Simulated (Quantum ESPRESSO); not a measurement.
**NiS: orders under a distortion at fixed volume**

Aim: follow moments and order energies of NiS with a distortion at fixed volume.

Program: Quantum ESPRESSO 7.5. Level of theory: LDA with U = 6 eV on Ni d (ortho-atomic projectors); plane waves with GBRV 1.5 LDA potentials, no spin-orbit coupling. Results are calculated unless marked as measured.

## 1. Starting point

The structure is hexagonal, space group P6_3mc (No. 186). Conventional cell: a = 3.446 Å, b = 3.446 Å, c = 5.405 Å, α = 90.00°, β = 90.00°, γ = 120.00°. Nearest to Ni lie 6 S at 2.33 to 2.48 Å. Nearest to S lie 6 Ni at 2.33 to 2.48 Å. Farther neighbours and most contacts between anions are not listed.

The cell comes from the Crystallography Open Database.

## 2. Factor along z 0.92, ferro ++

Lengths along Cartesian z scale by the factor and those normal to it by its inverse root. Atoms keep their fractional places. Seeded atoms are those given a starting moment.

pw.in reads:

```
&CONTROL
  calculation = 'scf'
  prefix = 'pwscf'
  outdir = './tmp'
  pseudo_dir = './pseudo'
  disk_io = 'nowf'
  tprnfor = .true.
  tstress = .true.
/
&SYSTEM
  ibrav = 0
  nat = 4
  ntyp = 2
  ecutwfc = 40
  ecutrho = 280
  nbnd = 41
  occupations = 'smearing'
  smearing = 'fd'
  degauss = 0.00367493
  nspin = 2
  starting_magnetization(1) = 0.1111
  starting_magnetization(2) = 0
/
&ELECTRONS
  conv_thr = 8d-09
  electron_maxstep = 150
  mixing_beta = 0.3
  mixing_mode = 'TF'
/
ATOMIC_SPECIES
Ni     58.6934 ni_lda_v1.4.uspp.F.UPF
S      32.0600 s_lda_v1.4.uspp.F.UPF
CELL_PARAMETERS angstrom
   3.5922863254    0.0000000000    0.0000000000
  -1.7961431627    3.1110112155    0.0000000000
   0.0000000000    0.0000000000    4.9726000000
ATOMIC_POSITIONS crystal
Ni      0.0000000000    0.0000000000    0.0000000000
Ni      0.0000000000    0.0000000000    0.5000000000
S       0.3333333333    0.6666666667    0.2750000000
S       0.6666666667    0.3333333333    0.7750000000
K_POINTS automatic
8 8 4 0 0 0
HUBBARD {ortho-atomic}
U Ni-3d 6.0000
```

Command:

```
$ OMP_NUM_THREADS=1 mpirun -n 2 pw.x -nk 2 -in pw.in > pw.out
```

The program printed:

```text
Program PWSCF v.7.5 starts

     Message from routine setup:
     using ibrav=0 with symmetry is DISCOURAGED, use correct ibrav instead

     K-points division:     npool     =       2
     Subspace diagonalization in iterative solution of the eigenvalue problem:

     bravais-lattice index     =            0
     lattice parameter (alat)  =       6.7884  a.u.
     unit-cell volume          =     375.0185 (a.u.)^3
     number of atoms/cell      =            4
     number of atomic types    =            2
     number of electrons       =        48.00
     number of Kohn-Sham states=           41
     kinetic-energy cutoff     =      40.0000  Ry
     charge density cutoff     =     280.0000  Ry
     scf convergence threshold =      8.0E-09
     mixing beta               =       0.3000
     number of iterations used =            8  TF        mixing
     Exchange-correlation=  SLA  PZ   NOGX NOGC
                           (   1   1   0   0   0   0   0)
     Hubbard projectors: ortho-atomic
     Hubbard parameters of DFT+U (Dudarev formulation) in eV:
     U(Ni-3d) =  6.0000

     Internal variables: lda_plus_u =T, lda_plus_u_kind = 0

     Internal variables: orbital_resolved =F, hub_pot_fix =F, apply_U = F

     celldm(1)=   6.788437  celldm(2)=   0.000000  celldm(3)=   0.000000
     celldm(4)=   0.000000  celldm(5)=   0.000000  celldm(6)=   0.000000

     crystal axes: (cart. coord. in units of alat)
               a(1) = (   1.000000   0.000000   0.000000 )
               a(2) = (  -0.500000   0.866025   0.000000 )
               a(3) = (   0.000000   0.000000   1.384244 )

     reciprocal axes: (cart. coord. in units 2 pi/alat)
               b(1) = (  1.000000  0.577350 -0.000000 )
               b(2) = (  0.000000  1.154701  0.000000 )
               b(3) = (  0.000000 -0.000000  0.722416 )

     PseudoPot. # 1 for Ni read from file:
     ni_lda_v1.4.uspp.F.UPF
     Pseudo is Ultrasoft + core correction, Zval = 18.0

     PseudoPot. # 2 for S  read from file:
     s_lda_v1.4.uspp.F.UPF
     Pseudo is Ultrasoft + core correction, Zval =  6.0

     atomic species   valence    mass     pseudopotential
     Ni               18.00    58.69340     Ni( 1.00)
     S                 6.00    32.06000     S ( 1.00)

     Starting magnetic structure
     atomic species   magnetization
     Ni              0.111
     S               0.000

     12 Sym. Ops. (no inversion) found ( 6 have fractional translation)

   Cartesian axes

     site n.     atom                  positions (alat units)
         1        Ni     tau(   1) = (   0.0000000   0.0000000   0.0000000  )
         2        Ni     tau(   2) = (   0.0000000   0.0000000   0.6921219  )
         3        S      tau(   3) = (  -0.0000000   0.5773503   0.3806670  )
         4        S      tau(   4) = (   0.5000000   0.2886751   1.0727889  )

     number of k points=    30  Fermi-Dirac smearing, width (Ry)=  0.0037
                       cart. coord. in units 2pi/alat
        k(    1) = (   0.0000000   0.0000000   0.0000000), wk =   0.0039062
        k(    2) = (   0.0000000   0.0000000   0.1806040), wk =   0.0078125
        k(    3) = (   0.0000000   0.0000000  -0.3612081), wk =   0.0039062
        k(    4) = (   0.0000000   0.1443376   0.0000000), wk =   0.0234375
        k(    5) = (   0.0000000   0.1443376   0.1806040), wk =   0.0468750
        [... 25 further k-points ...]

     Dense  grid:    29559 G-vectors     FFT dimensions: (  40,  40,  54)

     Smooth grid:    12859 G-vectors     FFT dimensions: (  27,  27,  40)

     Check: negative core charge=   -0.000009
     Generating pointlists ...
     new r_m :   0.2706 (alat units)  1.8370 (a.u.) for type    1
     new r_m :   0.2706 (alat units)  1.8370 (a.u.) for type    2

     Initial potential from superposition of free atoms

     starting charge      43.9999, renormalised to      48.0000

     STARTING HUBBARD OCCUPATIONS:

     =================== HUBBARD OCCUPATIONS ===================
     ------------------------ ATOM    1 ------------------------
     Tr[ns(  1)] (up, down, total) =   5.00000  3.00000  8.00000
     Atomic magnetic moment for atom   1 =   2.00000
     [... lines left out ...]
     ------------------------ ATOM    2 ------------------------
     Tr[ns(  2)] (up, down, total) =   5.00000  3.00000  8.00000
     Atomic magnetic moment for atom   2 =   2.00000
     [... lines left out ...]
     Number of occupied Hubbard levels =   16.0000

     Atomic wfc used for Hubbard projectors are orthogonalized

     Starting wfcs are   34 randomized atomic wfcs +    7 random wfcs

     Self-consistent Calculation

     iteration #  1     ecut=    40.00 Ry     beta= 0.30
     Davidson diagonalization with overlap
     ethr =  1.00E-02,  avg # of iterations =  7.2

     =================== HUBBARD OCCUPATIONS ===================
     ------------------------ ATOM    1 ------------------------
     Tr[ns(  1)] (up, down, total) =   1.40313  0.58324  1.98637
     Atomic magnetic moment for atom   1 =   0.81990
     [... lines left out ...]
     ------------------------ ATOM    2 ------------------------
     Tr[ns(  2)] (up, down, total) =   1.40313  0.58324  1.98637
     Atomic magnetic moment for atom   2 =   0.81990
     [... lines left out ...]
     Number of occupied Hubbard levels =    3.9727

     total energy              =    -723.87771304 Ry
     estimated scf accuracy    <      90.31292403 Ry

     total magnetization       =     1.74 Bohr mag/cell
     absolute magnetization    =     1.93 Bohr mag/cell

     iteration #  2     ecut=    40.00 Ry     beta= 0.30
     Davidson diagonalization with overlap
     ethr =  1.00E-02,  avg # of iterations =  3.0

     total energy              =    -733.21737486 Ry
     estimated scf accuracy    <       2.19676800 Ry

     total magnetization       =     2.66 Bohr mag/cell
     absolute magnetization    =     2.72 Bohr mag/cell

     [... further iterations left out ...]

     iteration # 20     ecut=    40.00 Ry     beta= 0.30
     Davidson diagonalization with overlap
     ethr =  3.68E-11,  avg # of iterations =  4.8

     total energy              =    -734.24521891 Ry
     estimated scf accuracy    <          1.0E-08 Ry

     total magnetization       =     3.46 Bohr mag/cell
     absolute magnetization    =     3.47 Bohr mag/cell

     iteration # 21     ecut=    40.00 Ry     beta= 0.30
     Davidson diagonalization with overlap
     ethr =  2.08E-11,  avg # of iterations =  1.8

     Magnetic moment per site  (integrated on atomic sphere of radius R)
     atom   1 (R=0.271)  charge= 16.3249  magn=  1.3672
     atom   2 (R=0.271)  charge= 16.3249  magn=  1.3672
     atom   3 (R=0.271)  charge=  3.9847  magn=  0.2475
     atom   4 (R=0.271)  charge=  3.9847  magn=  0.2475

     End of self-consistent calculation

     =================== HUBBARD OCCUPATIONS ===================
     ------------------------ ATOM    1 ------------------------
     Tr[ns(  1)] (up, down, total) =   4.91149  3.57240  8.48389
     Atomic magnetic moment for atom   1 =   1.33910
     [... lines left out ...]
     ------------------------ ATOM    2 ------------------------
     Tr[ns(  2)] (up, down, total) =   4.91149  3.57240  8.48389
     Atomic magnetic moment for atom   2 =   1.33910
     [... lines left out ...]
     Number of occupied Hubbard levels =   16.9678

     [... lines left out ...]
     the Fermi energy is    12.0657 ev

!    total energy              =    -734.24521892 Ry
     estimated scf accuracy    <          7.0E-09 Ry
     smearing contrib. (-TS)   =      -0.00188100 Ry
     internal energy E=F+TS    =    -734.24333792 Ry

     The total energy is F=E-TS. E is the sum of the following terms:
     one-electron contribution =    -533.18734029 Ry
     hartree contribution      =     290.11922688 Ry
     xc contribution           =     -87.18089939 Ry
     ewald contribution        =    -404.26742661 Ry
     Hubbard energy            =       0.27310149 Ry

     total magnetization       =     3.46 Bohr mag/cell
     absolute magnetization    =     3.47 Bohr mag/cell

     convergence has been achieved in  21 iterations

     Forces acting on atoms (cartesian axes, Ry/au):

     atom    1 type  1   force =    -0.00000000   -0.00000000    0.01670596
     atom    2 type  1   force =     0.00000000    0.00000000    0.01670596
     atom    3 type  2   force =     0.00000000    0.00000000   -0.01670596
     atom    4 type  2   force =     0.00000000    0.00000000   -0.01670596

     Total force =     0.033412     Total SCF correction =     0.000022

     Computing stress (Cartesian axis) and pressure

          total   stress  (Ry/bohr**3)                   (kbar)     P=      -10.88
  -0.00042373  -0.00000000   0.00000000          -62.33       -0.00        0.00
  -0.00000000  -0.00042373   0.00000000           -0.00      -62.33        0.00
   0.00000000   0.00000000   0.00062566            0.00        0.00       92.04

=------------------------------------------------------------------------------=
   JOB DONE.
=------------------------------------------------------------------------------=
```

Elapsed: 2.8 min, on 2 MPI ranks of Intel Xeon Platinum 8175M at 2.50GHz (Skylake/Cascade Lake), shared host; peak memory 0.32 GiB.

Spin moment in the atom's sphere by atom:

| atom | spin moment in the atom's sphere (μB) |
| --- | --- |
| Ni1 | 1.37 |
| Ni2 | 1.37 |
| S3 | 0.25 |
| S4 | 0.25 |

Numbers from this step:

```yaml
smearing_term_ts: 0.02559 eV
pressure: -1.088 GPa
magnetization: 3.463 μB
absolute_magnetization: 3.471 μB
final_state: ferromagnetic
```

## 3. Factor along z 0.92, antiferro +-

pw.in, as its differences from that of step 2:

```diff
@@ -12,6 +12,6 @@
   nat = 4
-  ntyp = 2
+  ntyp = 3
   ecutwfc = 40
   ecutrho = 280
-  nbnd = 41
+  nbnd = 39
   occupations = 'smearing'
@@ -21,3 +21,4 @@
   starting_magnetization(1) = 0.1111
-  starting_magnetization(2) = 0
+  starting_magnetization(2) = -0.1111
+  starting_magnetization(3) = 0
 /
@@ -30,3 +31,4 @@
 ATOMIC_SPECIES
-Ni     58.6934 ni_lda_v1.4.uspp.F.UPF
+Ni1    58.6934 ni_lda_v1.4.uspp.F.UPF
+Ni2    58.6934 ni_lda_v1.4.uspp.F.UPF
 S      32.0600 s_lda_v1.4.uspp.F.UPF
@@ -37,4 +39,4 @@
 ATOMIC_POSITIONS crystal
-Ni      0.0000000000    0.0000000000    0.0000000000
-Ni      0.0000000000    0.0000000000    0.5000000000
+Ni1     0.0000000000    0.0000000000    0.0000000000
+Ni2     0.0000000000    0.0000000000    0.5000000000
 S       0.3333333333    0.6666666667    0.2750000000
@@ -44,2 +46,3 @@
 HUBBARD {ortho-atomic}
-U Ni-3d 6.0000
+U Ni1-3d 6.0000
+U Ni2-3d 6.0000
```

The program printed:

```text
     [... lines left out ...]
Program PWSCF v.7.5 starts
     [... lines left out ...]
     number of atoms/cell      =            4
     [... lines left out ...]
     number of electrons       =        48.00
     number of Kohn-Sham states=           39
     kinetic-energy cutoff     =      40.0000  Ry
     charge density cutoff     =     280.0000  Ry
     scf convergence threshold =      8.0E-09
     [... lines left out ...]
      6 Sym. Ops. (no inversion) found
     [... lines left out ...]
     number of k points=    35  Fermi-Dirac smearing, width (Ry)=  0.0037
     [... lines left out ...]
     iteration # 14     ecut=    40.00 Ry     beta= 0.30
     [... lines left out ...]
     Magnetic moment per site  (integrated on atomic sphere of radius R)
     atom   1 (R=0.271)  charge= 16.3441  magn=  1.2745
     atom   2 (R=0.271)  charge= 16.3441  magn= -1.2745
     atom   3 (R=0.271)  charge=  3.9730  magn= -0.0071
     atom   4 (R=0.271)  charge=  3.9730  magn=  0.0071
     [... lines left out ...]
     Tr[ns(  1)] (up, down, total) =   4.89976  3.62605  8.52581
     [... lines left out ...]
     Tr[ns(  2)] (up, down, total) =   3.62605  4.89976  8.52581
     [... lines left out ...]
     the Fermi energy is    12.2952 ev
!    total energy              =    -734.28871727 Ry
     estimated scf accuracy    <          4.2E-09 Ry
     smearing contrib. (-TS)   =      -0.00004459 Ry
     [... lines left out ...]
     total magnetization       =    -0.00 Bohr mag/cell
     absolute magnetization    =     2.88 Bohr mag/cell
     convergence has been achieved in  14 iterations
     [... lines left out ...]
     Total force =     0.046789     Total SCF correction =     0.000014
     [... lines left out ...]
          total   stress  (Ry/bohr**3)                   (kbar)     P=      -42.52
     [... lines left out ...]
```

It took 2.3 min on 2 MPI ranks; peak memory 0.33 GiB; 4.6 min of CPU time.

Spin moment in the atom's sphere by atom:

| atom | spin moment in the atom's sphere (μB) |
| --- | --- |
| Ni1 | 1.27 |
| Ni2 | -1.27 |
| S3 | -0.01 |
| S4 | 0.01 |

This step gave:

| Item | Value |
| --- | --- |
| smearing term TS | 6.07e-4 eV |
| pressure | -4.252 GPa |
| magnetization | 0 μB |
| absolute magnetization | 2.877 μB |
| final state | antiferromagnetic |

(Continued in part 2 of 2.)

[Logs and program files are shortened in this print: banners, set-up blocks, solver, clock and traceback lines can be left out without a mark of their own.]

[Logs are printed without paths, hosts, clocks, repeated set-up lines and the standing remarks that a program may print on its own settings, such as how far it seeks lower states.]

[Hosts, paths, dates, database ids (printed as entryN), source tags and the programs' standing remarks are cut or masked in the printed files.]

[Where a cell is said to come from a database of computed structures, the database is the Materials Project.]
